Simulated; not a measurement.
## Formation energy and levels of the substitutional impurity Mg_Cs in CsBr (Pm-3m)

Aim: at which Fermi levels does Mg_Cs in CsBr (Pm-3m) change its charge? The model is a cell of 256 host atoms with 1 Cs taken out and 1 Mg put in.

Calculated with an electronic-structure code; place-levels on PBE runs: charge-transition levels and formation energies with image-charge correction and potential alignment at the atomic sites.

## 1. Set-up

The cell holds 256 atoms: 127 Cs, 128 Br and 1 Mg. Its edges and angles: a = 24.814 Å, b = 24.814 Å, c = 24.814 Å, α = 60.0°, β = 60.0°, γ = 60.0°. It derives from CsBr (space group Pm-3m). Nearest the centre at fractional (0.500, 0.500, 0.500): Mg169 at 0.00 Å, Br92 at 3.80 Å, Br104 at 3.80 Å, Br171 at 3.80 Å, Br88 at 3.80 Å, Br152 at 3.80 Å, Br167 at 3.80 Å, Br107 at 3.80 Å.

The host's dielectric constants go in as inputs: 2.98 for the electrons alone, 12.14 with the ions, computed on the host (DFPT, PBEsol).

The cell's shortest repeat is 24.8 Å.

## 2. The runs of each charge state

Levels follow from differences of total energies between charge states.

The cell holds 1 electron fewer than the neutral one, with a uniform background that keeps it neutral on the whole.

One of the inputs; charge, spin and start change from state to state.

qp1.ideal/input.yaml reads:

```yaml
crystal:
  lattice:
    - [0.0, 4.38646809, 4.38646809]
    - [4.38646809, 0.0, 4.38646809]
    - [4.38646809, 4.38646809, 0.0]
  atoms:
    - { symbol: Cs, position: [0.0, 0.0, 0.0] }
    - { symbol: Cs, position: [0.5, 0.5, 0.5] }
    - { symbol: Br, position: [0.25, 0.25, 0.25] }
    - { symbol: Br, position: [0.75, 0.75, 0.75] }
  supercell: [4, 4, 4]
  defects: [{ substitution: { at: 168, symbol: Mg } }]
total_charge: 1
basis:
  ecutwfc: 420
  xc_grid: 2
hamiltonian:
  xc: pbe
kpoints:
  mp_grid: { grid: [1, 1, 1] }
scf:
  occupations: { method: fermi_dirac, width: 0.01 }
  max_iter: 60
output:
  forces: true
  charged_corrections:
    epsilon: 2.98
    static_epsilon: 12.14
    defect_position: [0.5, 0.5, 0.5]
  eigenvalues: true
checkpoint:
  write: "../qp1.ideal.run"
  compress: false
  write_wavefunctions: false
  write_every: 100000
```

On the command line:

```bash
> dft run input.yaml --threads 32 --pin off --max-ram 84787MiB --backend cuda --events-out ev --progress --plain --runs-dir out --max-vram 78GiB
```

Random displacements of about 0.05 Å break the site symmetry at the start, so that the relaxation can reach a distorted minimum if there is one.

The run of this state that the levels use, under PBE:

qp1.relax/input.yaml, as its differences from qp1.ideal/input.yaml of step 2:

```diff
@@ -21,3 +21,3 @@
 scf:
-  occupations: { method: fermi_dirac, width: 0.01 }
+  occupations: { method: fixed }
   max_iter: 60
@@ -29,7 +29,10 @@
     defect_position: [0.5, 0.5, 0.5]
-  eigenvalues: true
+relax:
+  f_tol: 0.02
+  max_steps: 60
+  random_displacement: { amplitude: 0.05, seed: 20 }
 checkpoint:
-  write: "../qp1.ideal.run"
+  write: "../qp1.relax.run"
   compress: false
-  write_wavefunctions: false
+  write_wavefunctions: true
   write_every: 100000
```

First single points under PBE at the zone centre alone; times on 1 × NVIDIA GB200 with 32 threads of Arm Neoverse V2, shared host:

| charge | moment (μB) | occupations | outcome | time |
| --- | --- | --- | --- | --- |
| 0 | 1 | fermi-dirac | converged | 14 s |
| +1 | 0 | fermi-dirac | converged | 7.1 s |

Relaxations under PBE at the zone centre alone; times on 1 × NVIDIA GB200 with 32 threads of Arm Neoverse V2, shared host:

| charge | moment (μB) | occupations | outcome | steps | largest displacement against the far atoms (Å) | time |
| --- | --- | --- | --- | --- | --- | --- |
| 0 | 1 | fixed | converged | 14 | 1.17 | 93 s |
| +1 | 0 | fixed | converged | 15 | 1.66 | 58 s |

Distances (Å) from Mg169 to the nearest atoms after relaxation with PBE:

| charge | moment (μB) | 1. | 2. | 3. | 4. | 5. | 6. |
| --- | --- | --- | --- | --- | --- | --- | --- |
| 0 | 1 | Br 2.78 | Br 2.81 | Br 2.84 | Br 3.44 | Cs 3.74 | Cs 4.26 |
| +1 | 0 | Br 2.60 | Br 2.60 | Br 2.60 | Br 2.60 | Cs 3.46 | Cs 4.69 |

## 3. Levels against the band edges, PBE, the zone centre alone

levels.ideal.yaml reads:

```yaml
host:
  run: host.ideal.run
states: [q0_M1.ideal.run, qp1.ideal.run]
chemical_potentials:
  Cs:
    energy: -5670.765949
    dataset: <sha256 of the dataset>
  Mg:
    energy: -1923.805022
    dataset: "<sha256 of the dataset>"
```

On the command line:

```bash
> dft place-levels levels.ideal.yaml -- --threads 32 --pin off --max-ram 84787MiB
```

Numbers of over 12 decimals in the logs are rounded to 6 here.

Output:

```text
(+1/0) 0.534 eV above the valence edge, 3.728 eV under the conduction edge; its two readings part by 0.000 eV
formation energy of charge +1: +2.883 eV with the Fermi level at the valence edge
formation energy of charge 0: +3.417 eV with the Fermi level at the valence edge
  edges by pbe, gap 4.262 eV; the host is sampled to repeats of 24.81 Å
[... the lines on each state left out ...]
```

Wall time 0.28 s (32 threads of Arm Neoverse V2, shared host).

Under PBE the gap is 4.26 eV, (+1/0) 0.53 eV.

## 4. Placing the levels, PBE, the zone centre alone

A charged cell interacts with its images and the background, and its potential has another zero than the host's. place-levels removes the first by a point-charge model, screened by the static dielectric constant since the ions have relaxed around the charge, and the second by comparing potentials at atoms far from the defect.

The host is a run of the defect-free crystal in the same cutoffs, grids and k-points, so that basis and sampling errors cancel in part in the differences. The host is run in a cell of 4 atoms on a matching mesh. Its band edges are searched through the zone by a band path, so the gap is smaller than, or equal to, that on the mesh. Chemical potentials are energies per atom of Cs (bcc) and Mg (hcp), run with the same functional and cutoff.

levels.relax.yaml reads:

```yaml
host:
  run: host.relax.run
states: [q0_M1.relax.run, qp1.relax.run]
chemical_potentials:
  Cs:
    energy: -5670.765949
    dataset: <sha256 of the dataset>
  Mg:
    energy: -1923.805022
    dataset: "<sha256 of the dataset>"
```

On the command line:

```bash
> dft place-levels levels.relax.yaml -- --threads 32 --pin off --max-ram 84787MiB
```

Output:

```text
(+1/0) 3.093 eV above the valence edge, 1.169 eV under the conduction edge
formation energy of charge +1: -0.264 eV with the Fermi level at the valence edge
formation energy of charge 0: +2.829 eV with the Fermi level at the valence edge
  edges by pbe, gap 4.262 eV; the host is sampled to repeats of 24.81 Å
  the defect's cells are sampled to repeats of 24.81 Å, like sampling
  charge +1: -1078813.6473 eV with its correction of +0.067 eV, at epsilon 12.14, aligned at sites: -0.0240 eV, mean over 87 atomic sites at or beyond 12.41 Å from the defect at [0.5000, 0.5000, 0.5000], with +0.000000 for the charge's moments and without [...]
  charge 0: +0.004 eV for its dipole among its images, +0.000 omitted
  of states[1] (qp1.relax.run): how wide its charge is, is not read beside other atoms or cores, and a band state would take no correction. [...]
  of states[0] (q0_M1.relax.run): its only k-point is the zone centre, where a defect's energies can be off by tenths of an eV or more: see "From the zone centre to a mesh" in the quickstart; [...]
```

It took 0.26 s on 32 threads.

Under PBE the gap is 4.26 eV, (+1/0) 3.09 eV.

Levels between the charges placed, in eV above the valence top:

|  | gap (eV) | (+1/0) |
| --- | --- | --- |
| PBE | 4.26 | 3.09 |

Corrections by state:

| charge | moment (μB) | image terms and alignment (eV) | band filling (eV) | ε used | over the lowest of its charge, as the program ranks them, band filling apart (eV) |
| --- | --- | --- | --- | --- | --- |
| +1 | 0.0 | 0.067 | - | 12.14 | 0.000 |
| 0 | 1.0 | 0.004 | - | - | 0.000 |

From the program's caveats on the states, each cut to its opening words:

- charge +1: how wide its charge is, is not read beside other atoms or cores, and a band state would take no correction
- charge +1, 0 (1 μB): its only k-point is the zone centre, where a defect's energies can be off by tenths of an eV or more
- charge +1, 0 (1 μB): its displacements don't fall off away from the defect: farther atoms stand 0.016 Å off the host's places

The host's formation energy from the elements is -1.768 eV per atom; it sets how far the chemical potentials can move.

Limit set by the element alone; other compounds of these elements are not counted. Chemical potentials from the elements' reference states: Br 0.00 eV, Cs -3.54 eV, Mg 0.00 eV. Formation energies (Br-rich), with the Fermi level at the valence top and at the conduction bottom (gap 4.26 eV):

| charge | at valence top (eV) | at conduction bottom (eV) | correction included (eV) |
| --- | --- | --- | --- |
| +1 | -3.80 | 0.46 | 0.07 |
| 0 | -0.71 | -0.71 | 0.00 |

Fermi level (eV), lowest formation energy (eV) and a bar from the least value:
```
     0.00      -3.80 
     0.39      -3.41 ####
     0.77      -3.03 ########
     1.16      -2.64 ###########
     1.55      -2.25 ###############
     1.94      -1.86 ###################
     2.33      -1.47 #######################
     2.71      -1.09 ##########################
     3.10      -0.71 ##############################
     3.49      -0.71 ##############################
     3.87      -0.71 ##############################
     4.26      -0.71 ##############################
```

Limit set by the element alone; other compounds of these elements are not counted. Chemical potentials from the elements' reference states: Cs 0.00 eV, Br -3.54 eV, Mg 0.00 eV. Formation energies (Cs-rich), with the Fermi level at the valence top and at the conduction bottom (gap 4.26 eV):

| charge | at valence top (eV) | at conduction bottom (eV) | correction included (eV) |
| --- | --- | --- | --- |
| +1 | -0.26 | 4.00 | 0.07 |
| 0 | 2.83 | 2.83 | 0.00 |

(Fermi level (eV), lowest formation energy (eV)): (0.00, -0.26), (0.39, 0.12), (0.77, 0.51), (1.16, 0.90), (1.55, 1.28), (1.94, 1.67), (2.33, 2.06), (2.71, 2.45), (3.10, 2.83), (3.49, 2.83), (3.87, 2.83), (4.26, 2.83)

## 5. Cost and result

Levels between neighbouring charges, in eV above each run's own valence top:

|  | gap (eV) | (+1/0) | GPU time a state at this stage (restarts are quicker than cold starts) |
| --- | --- | --- | --- |
| PBE on ideal sites, zone centre alone | 4.26 | 0.53 | 11 s |
| PBE, zone centre alone (relaxations) | 4.26 | 3.09 | 75 s |

## 6. Results

```yaml
gap_of_the_host: 4.26 eV (PBE)
level_plus_1_over_0: 3.09 eV above the valence top
lowest_of_the_charges_placed_just_above_the_valence_top_0p02_ev: +1
lowest_of_the_charges_placed_just_below_the_conduction_bottom_0p02_ev: 0
lowest_formation_energy_at_mid_gap_of_the_charges_run_br_rich: -1.67 eV
lowest_formation_energy_at_mid_gap_of_the_charges_run_cs_rich: 1.87 eV
```

In words: Of the charges placed (0 and +1), the lowest changes at 3.09 eV (+1/0) above the valence top, in a gap of 4.26 eV. Charges above +1 and below 0 were not placed, so these runs say nothing of levels that involve them. States placed: +1 at 0 μB; 0 at 1 μB. Other spin states or structures, where not listed, weren't placed. At charge 0 and +1 the atom put in ends up to 1.7 Å from its starting place, so the name tells the start alone and the levels can join different sites. Mg is taken at its element; compounds, which aren't counted here, bound the chemical potentials and would shift these formation energies. The lowest formation energy (Br-rich) is negative across the gap, so the defect would form by itself: these chemical potentials lie beyond what competing compounds allow, or the host is unstable against it. Under PBE, relaxing the atoms moves (+1/0) by 2.56 eV from the ideal sites, at the same k-points; the correction is screened differently in the two, so this shift holds that change as well. What this leaves open: PBE makes the gap too small and tends to spread out bound carriers; spin–orbit coupling, which can matter with heavy atoms, is left out.

[Logs are printed without paths, hosts, clocks, repeated set-up lines and the standing remarks that a program may print on its own settings, such as how far it seeks lower states.]

[Hosts, paths, dates, database ids (printed as entryN), source tags and the programs' standing remarks are cut or masked in the printed files.]

[Where a table of states has a column of steps, it counts the stored structures, which are thinned; the runs took as many ionic steps or more.]

[A defect's name tells the site on which it was built; relaxed atoms can leave that site.]

[For some hosts the program warned that the k-mesh of the response run may be too coarse for force constants and the static dielectric constant; such warnings are not shown here.]
